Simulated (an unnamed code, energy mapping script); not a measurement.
# EuGe3Ir: J from the energies of magnetic orders, part 2 of 2

Aim: the exchange couplings of EuGe3Ir from the energies of a few collinear orders, and the ordering temperature that they give.

PBE with U = 6 eV on Eu f, ortho-atomic projectors; plane waves, U on orthogonalised atomic orbitals unless named otherwise, collinear spin, no spin–orbit coupling.

So far. Step 9 (Parallel start in cell C (10 atoms)): The run ends ferromagnetic. For each magnetic atom its energy differs from the parallel run of the first cell by -1.94 meV, an error that one common reference would have brought in. Step 10 (Order 6: compensated +−, cell C of 10 atoms): The run ends antiferromagnetic, 2.94 meV a magnetic atom below the parallel order of its cell (energies taken at zero occupation width, not the printed F).

## 11. Order 7: parallel, cell D of 15 atoms

Contents of input.yaml:

```yaml
crystal:
  lattice:
    - [2.236154, -2.236154, -5.067373]
    - [2.236154, -2.236154, 5.067373]
    - [-8.944616, -4.472308, 0.0]
  atoms:
    - { symbol: Eu, position: [0.332982333, 0.333684333, 0.666666667], spin: 7.0 }
    - { symbol: Eu, position: [0.666315667, 0.667017667, 0.333333333], spin: 7.0 }
    - { symbol: Eu, position: [0.999649, 0.000351, 0.0], spin: 7.0 }
    - { symbol: Ge, position: [0.254924, 0.745076, 0.5] }
    - { symbol: Ge, position: [0.588257333, 0.078409333, 0.166666667] }
    - { symbol: Ge, position: [0.921590667, 0.411742667, 0.833333333] }
    - { symbol: Ge, position: [0.754924, 0.245076, 0.5] }
    - { symbol: Ge, position: [0.088257333, 0.578409333, 0.166666667] }
    - { symbol: Ge, position: [0.421590667, 0.911742667, 0.833333333] }
    - { symbol: Ge, position: [0.748952333, 0.917714333, 0.666666667] }
    - { symbol: Ge, position: [0.082285667, 0.251047667, 0.333333333] }
    - { symbol: Ge, position: [0.415619, 0.584381, 0.0] }
    - { symbol: Ir, position: [0.985617333, 0.681049333, 0.666666667] }
    - { symbol: Ir, position: [0.318950667, 0.014382667, 0.333333333] }
    - { symbol: Ir, position: [0.652284, 0.347716, 0.0] }
magnetization:
  spin_polarized: true
kpoints:
  mp_grid: { grid: [6, 6, 6] }
hamiltonian:
  xc: pbe
  hubbard:
    sites:
      - { species: Eu, l: f, u_eff: 6.0 }
      - { site: 0, l: f, u_eff: 6.0, starting_ns: [{ spin: up, occupation_matrix: eu1_major }, { spin: down, occupation_matrix: eu1_minor }] }
      - { site: 1, l: f, u_eff: 6.0, starting_ns: [{ spin: up, occupation_matrix: eu1_major }, { spin: down, occupation_matrix: eu1_minor }] }
      - { site: 2, l: f, u_eff: 6.0, starting_ns: [{ spin: up, occupation_matrix: eu1_major }, { spin: down, occupation_matrix: eu1_minor }] }
    projectors: ortho-atomic
    occupation_matrices:
      eu1_major:
        matrix:
          - [0.987, 0.0, 0.0, 0.0, 0.0, 0.0, 0.0]
          - [0.0, 0.992, 0.0, 0.0, 0.0, -0.003, 0.0]
          - [0.0, 0.0, 0.992, 0.0, 0.0, 0.0, 0.003]
          - [0.0, 0.0, 0.0, 0.992, 0.0, 0.0, 0.0]
          - [0.0, 0.0, 0.0, 0.0, 0.986, 0.0, 0.0]
          - [0.0, -0.003, 0.0, 0.0, 0.0, 0.991, 0.0]
          - [0.0, 0.0, 0.003, 0.0, 0.0, 0.0, 0.991]
      eu1_minor:
        matrix:
          - [0.002, 0.0, 0.0, 0.0, 0.0, 0.0, 0.0]
          - [0.0, 0.001, 0.0, 0.0, 0.0, 0.0, 0.0]
          - [0.0, 0.0, 0.001, 0.0, 0.0, 0.0, 0.0]
          - [0.0, 0.0, 0.0, 0.002, 0.0, 0.0, 0.0]
          - [0.0, 0.0, 0.0, 0.0, 0.002, 0.0, 0.0]
          - [0.0, 0.0, 0.0, 0.0, 0.0, 0.001, 0.0]
          - [0.0, 0.0, 0.0, 0.0, 0.0, 0.0, 0.001]
scf:
  occupations: { method: fermi_dirac, width: 0.1 }
output:
  eigenvalues: true
```

Command:

```bash
$ dft run input.yaml --threads 4 --pin off --max-ram 8192MiB --backend cpu --events-out ev --progress --plain --runs-dir out
```

The job ended after 7.7 min (4 threads of Arm Neoverse N1, shared host; peak memory 3.7 GiB; 30 min of CPU time).

The run ends ferromagnetic. For each magnetic atom its energy differs from the parallel run of the first cell by -2.65 meV, an error that one common reference would have brought in.

## 12. Order 8: uncompensated ++−, cell D of 15 atoms

This order reverses 2.67 of the 4 neighbours at 4.47 Å, 2.67 of the 8 neighbours at 5.97 Å and 1.33 of the 4 neighbours at 6.33 Å, counted for an average magnetic atom.

Changes to input.yaml since step 11:

```diff
@@ -8,3 +8,3 @@
     - { symbol: Eu, position: [0.666315667, 0.667017667, 0.333333333], spin: 7.0 }
-    - { symbol: Eu, position: [0.999649, 0.000351, 0.0], spin: 7.0 }
+    - { symbol: Eu, position: [0.999649, 0.000351, 0.0], spin: -7.0 }
     - { symbol: Ge, position: [0.254924, 0.745076, 0.5] }
@@ -32,3 +32,3 @@
       - { site: 1, l: f, u_eff: 6.0, starting_ns: [{ spin: up, occupation_matrix: eu1_major }, { spin: down, occupation_matrix: eu1_minor }] }
-      - { site: 2, l: f, u_eff: 6.0, starting_ns: [{ spin: up, occupation_matrix: eu1_major }, { spin: down, occupation_matrix: eu1_minor }] }
+      - { site: 2, l: f, u_eff: 6.0, starting_ns: [{ spin: up, occupation_matrix: eu1_minor }, { spin: down, occupation_matrix: eu1_major }] }
     projectors: ortho-atomic
```

Run time: 7.9 min. Hardware: 4 threads; peak memory 3.7 GiB.

The run ends ferrimagnetic, 2.14 meV a magnetic atom below the parallel order of its cell (energies taken at zero occupation width, not the printed F).

## 13. Run 9 (parallel; cell E, 15 atoms)

This run holds the same structure in another cell (a 5.973 → 4.472 Å, b 5.973 → 8.700 Å, c 10.000 → 8.700 Å, α 99.6 → 71.3°, β 99.6 → 75.1°, γ 116.1 → 75.1°).

Contents of input.yaml:

```yaml
crystal:
  lattice:
    - [0.0, -4.472308, 0.0]
    - [-6.708462, -2.236154, 5.067373]
    - [-6.708462, -2.236154, -5.067373]
  atoms:
    - { symbol: Eu, position: [0.333333333, 0.667017667, 0.666315667], spin: 7.0 }
    - { symbol: Eu, position: [0.666666667, 0.333684333, 0.332982333], spin: 7.0 }
    - { symbol: Eu, position: [0.0, 0.000351, 0.999649], spin: 7.0 }
    - { symbol: Ge, position: [0.5, 0.745076, 0.254924] }
    - { symbol: Ge, position: [0.833333333, 0.411742667, 0.921590667] }
    - { symbol: Ge, position: [0.166666667, 0.078409333, 0.588257333] }
    - { symbol: Ge, position: [0.833333333, 0.911742667, 0.421590667] }
    - { symbol: Ge, position: [0.166666667, 0.578409333, 0.088257333] }
    - { symbol: Ge, position: [0.5, 0.245076, 0.754924] }
    - { symbol: Ge, position: [0.333333333, 0.251047667, 0.082285667] }
    - { symbol: Ge, position: [0.666666667, 0.917714333, 0.748952333] }
    - { symbol: Ge, position: [0.0, 0.584381, 0.415619] }
    - { symbol: Ir, position: [0.333333333, 0.014382667, 0.318950667] }
    - { symbol: Ir, position: [0.666666667, 0.681049333, 0.985617333] }
    - { symbol: Ir, position: [0.0, 0.347716, 0.652284] }
magnetization:
  spin_polarized: true
kpoints:
  mp_grid: { grid: [7, 7, 7] }
hamiltonian:
  xc: pbe
  hubbard:
    sites:
      - { species: Eu, l: f, u_eff: 6.0 }
      - { site: 0, l: f, u_eff: 6.0, starting_ns: [{ spin: up, occupation_matrix: eu1_major }, { spin: down, occupation_matrix: eu1_minor }] }
      - { site: 1, l: f, u_eff: 6.0, starting_ns: [{ spin: up, occupation_matrix: eu1_major }, { spin: down, occupation_matrix: eu1_minor }] }
      - { site: 2, l: f, u_eff: 6.0, starting_ns: [{ spin: up, occupation_matrix: eu1_major }, { spin: down, occupation_matrix: eu1_minor }] }
    projectors: ortho-atomic
    occupation_matrices:
      eu1_major:
        matrix:
          - [0.987, 0.0, 0.0, 0.0, 0.0, 0.0, 0.0]
          - [0.0, 0.992, 0.0, 0.0, 0.0, -0.003, 0.0]
          - [0.0, 0.0, 0.992, 0.0, 0.0, 0.0, 0.003]
          - [0.0, 0.0, 0.0, 0.992, 0.0, 0.0, 0.0]
          - [0.0, 0.0, 0.0, 0.0, 0.986, 0.0, 0.0]
          - [0.0, -0.003, 0.0, 0.0, 0.0, 0.991, 0.0]
          - [0.0, 0.0, 0.003, 0.0, 0.0, 0.0, 0.991]
      eu1_minor:
        matrix:
          - [0.002, 0.0, 0.0, 0.0, 0.0, 0.0, 0.0]
          - [0.0, 0.001, 0.0, 0.0, 0.0, 0.0, 0.0]
          - [0.0, 0.0, 0.001, 0.0, 0.0, 0.0, 0.0]
          - [0.0, 0.0, 0.0, 0.002, 0.0, 0.0, 0.0]
          - [0.0, 0.0, 0.0, 0.0, 0.002, 0.0, 0.0]
          - [0.0, 0.0, 0.0, 0.0, 0.0, 0.001, 0.0]
          - [0.0, 0.0, 0.0, 0.0, 0.0, 0.0, 0.001]
scf:
  occupations: { method: fermi_dirac, width: 0.1 }
output:
  eigenvalues: true
```

Run time: 14 min. Hardware: 4 threads; peak memory 4.8 GiB.

The run ends ferromagnetic. For each magnetic atom its energy differs from the parallel run of the first cell by -1.41 meV, an error that one common reference would have brought in.

## 14. Order 10: uncompensated ++−, cell E of 15 atoms

This order reverses 1.33 of the 4 neighbours at 4.47 Å, 5.33 of the 8 neighbours at 5.97 Å and 2.67 of the 4 neighbours at 6.33 Å, counted for an average magnetic atom.

Changes to input.yaml since step 13:

```diff
@@ -8,3 +8,3 @@
     - { symbol: Eu, position: [0.666666667, 0.333684333, 0.332982333], spin: 7.0 }
-    - { symbol: Eu, position: [0.0, 0.000351, 0.999649], spin: 7.0 }
+    - { symbol: Eu, position: [0.0, 0.000351, 0.999649], spin: -7.0 }
     - { symbol: Ge, position: [0.5, 0.745076, 0.254924] }
@@ -32,3 +32,3 @@
       - { site: 1, l: f, u_eff: 6.0, starting_ns: [{ spin: up, occupation_matrix: eu1_major }, { spin: down, occupation_matrix: eu1_minor }] }
-      - { site: 2, l: f, u_eff: 6.0, starting_ns: [{ spin: up, occupation_matrix: eu1_major }, { spin: down, occupation_matrix: eu1_minor }] }
+      - { site: 2, l: f, u_eff: 6.0, starting_ns: [{ spin: up, occupation_matrix: eu1_minor }, { spin: down, occupation_matrix: eu1_major }] }
     projectors: ortho-atomic
```

The job ended after 12 min (4 threads; peak memory 4.9 GiB).

The run ends ferrimagnetic, 2.13 meV a magnetic atom below the parallel order of its cell (energies taken at zero occupation width, not the printed F).

## 15. From energies to couplings

Each energy difference is a sum of couplings weighted by the pairs that the order reverses. A few near shells are fitted to the differences by least squares. Energies are those extrapolated to zero occupation width, not the free energies F.

The orders side by side; each is measured from the parallel order in the same cell and on the same mesh:

| order | atoms | energy (meV a magnetic atom) | moments (μB) | moments kept as typed | opposed neighbours at 4.47, 5.97, 6.33 Å |
| --- | --- | --- | --- | --- | --- |
| parallel in cell A | 10 | 0.00 | 6.91 | yes | 0, 0, 0 |
| compensated +− in cell A | 10 | -1.81 | 6.92 | yes | 4, 4, 0 |
| parallel in cell B | 10 | 0.00 | 6.91 | yes | 0, 0, 0 |
| compensated +− in cell B | 10 | -3.04 | 6.91 | yes | 0, 8, 0 |
| parallel in cell C | 10 | 0.00 | 6.91 | yes | 0, 0, 0 |
| compensated +− in cell C | 10 | -2.94 | 6.92 | yes | 2, 4, 4 |
| parallel in cell D | 15 | 0.00 | 6.91 | yes | 0, 0, 0 |
| uncompensated ++− in cell D | 15 | -2.14 | 6.91 | yes | 2.67, 2.67, 1.33 |
| parallel in cell E | 15 | 0.00 | 6.91 | yes | 0, 0, 0 |
| uncompensated ++− in cell E | 15 | -2.13 | 6.91 | yes | 1.33, 5.33, 2.67 |

Couplings from the energies, with E = −Σ J e·e over ordered pairs:

| pair | distance (Å) | neighbours | J (meV) |
| --- | --- | --- | --- |
| Eu–Eu | 4.47 | 4 | -0.0317 |
| Eu–Eu | 5.97 | 8 | -0.0629 |
| Eu–Eu | 6.33 | 4 | -0.151 |
| Eu–Eu | 8.70 | 16 | -0.0627 |

Adding the shell at 8.94 Å gives -0.036, -0.052, -0.16, -0.069 and 0.042 meV and a mean-field temperature of 6.98 K, an exact solve that tests nothing.

The script's first fit left out a shell that the energies need; these couplings, and the temperatures drawn from them, were computed anew from the same energies.

Limits of this fit: the parallel runs differ by 2.7 meV between cells, so mesh or basis is not converged.

In mean field these couplings order at 6 K, at q = (1.00, 1.00, 1.00) in fractions of the conventional cell's reciprocal vectors, and give a Curie–Weiss temperature of -17.3 K.

## 16. Finite temperature

Mean field ignores fluctuations and overstates the ordering temperature, so the model is also sampled. The heat capacity peaks where order sets in.

Classical unit spins with these couplings on 8×8×4 copies of a cell that holds the lowest order (512 spins), heat-bath sweeps, cooled from random directions, 300 sweeps to settle and 900 measured at each temperature.

| T (K) | order along the lowest pattern | net moment | heat capacity (k_B a spin) |
| --- | --- | --- | --- |
| 0.72 | 0.94 | 0.01 | 1.23 |
| 1.34 | 0.89 | 0.01 | 1.10 |
| 1.96 | 0.84 | 0.01 | 1.01 |
| 2.58 | 0.77 | 0.01 | 1.57 |
| 3.2 | 0.68 | 0.02 | 1.71 |
| 3.81 | 0.54 | 0.02 | 2.08 |
| 4.12 | 0.39 | 0.02 | 3.23 |
| 4.74 | 0.14 | 0.02 | 0.57 |
| 5.36 | 0.10 | 0.02 | 0.32 |
| 5.98 | 0.09 | 0.02 | 0.29 |
| 6.6 | 0.08 | 0.02 | 0.18 |

The smoothed heat capacity peaks at 4 K.

## 17. What came out

* lowest order tried: compensated +− in cell B
* largest fitted value, Eu–Eu at 6.33 Å: -0.151 meV
* ordering temperature, mean field: 6 K
* heat-capacity peak, Monte Carlo: 4 K

**Reading.** Of the orders tried, EuGe3Ir prefers the order “compensated +− in cell B” under PBE+U (6 eV), with 0 of 4 neighbours at 4.47 Å, 8 of 8 neighbours at 5.97 Å and 0 of 4 neighbours at 6.33 Å opposed. The next opposed order lies only 0.10 meV higher, so the two are not resolved. The largest fitted coupling is the Eu–Eu pair at 6.33 Å, antiferromagnetic at -0.15 meV. It also takes up the part of reversed shells that are not fitted, so neither its size nor its rank as a single path is established. The orders also reverse pairs at 8.94 and 10.00 Å, which are not fitted, so the fitted values hold their part too. With 5 differences for 4 couplings the fit misses by 0.10 meV at most, a small part of the spread. In the fitted orders moments change by up to 0.12 % against the parallel run of the same cell, so their size stays put. Every order is gapless on its mesh at this level. In a metal exchange reaches farther, and a short model of fixed moments is less apt. One more shell, at 8.94 Å, moves the mean-field temperature from 6 to 6.98 K, so the temperatures, and any agreement with experiment, hang on where the fit is cut. The fit is in doubt: the parallel runs differ by 2.7 meV between cells, so mesh or basis is not converged. The couplings are then rough, the small ones most of all. Monte Carlo puts the peak at 0.67 of the mean-field temperature, since mean field leaves out fluctuations. In tests on simple cubic and body-centred models such peaks lay 5 to 6 % under the bulk value. The Curie–Weiss temperature is 4.3 times the peak temperature in size, a mark of frustration. The parallel order holds 7 μB a magnetic atom, spin 3.5; the common factor (S+1)/S would raise the classical 4 K to 5.14 K, a correction that often overshoots. The classical value and the one scaled by (S+1)/S differ by a factor of 1.3, so closeness of either to the measured temperature is partly a matter of convention.

Comparison with the measured values:

```
                             quantity  measured  PBE+U (6 eV), Monte Carlo  PBE+U (6 eV), Monte Carlo × (S+1)/S
ordering temperature (spin model) (K)      12.4              4.0 (-67.7 %)                        5.1 (-58.5 %)
```

Measured values from arxiv:1503.00936 (2015).

**Verdict.** The ordering temperature is off by -67.7 % at PBE+U (6 eV), Monte Carlo: a clear miss. No cell relaxation is part of this session. Limits of convergence are named above.

[Logs and program files are shortened in this print: banners, set-up blocks, solver, clock and traceback lines can be left out without a mark of their own.]

[Logs are printed without paths, hosts, clocks, repeated set-up lines and the standing remarks that a program may print on its own settings, such as how far it seeks lower states.]

[Hosts, paths, dates, database ids (printed as entryN), source tags and the programs' standing remarks are cut or masked in the printed files.]

[Where a cell is said to come from a database of computed structures, the database is the Materials Project.]
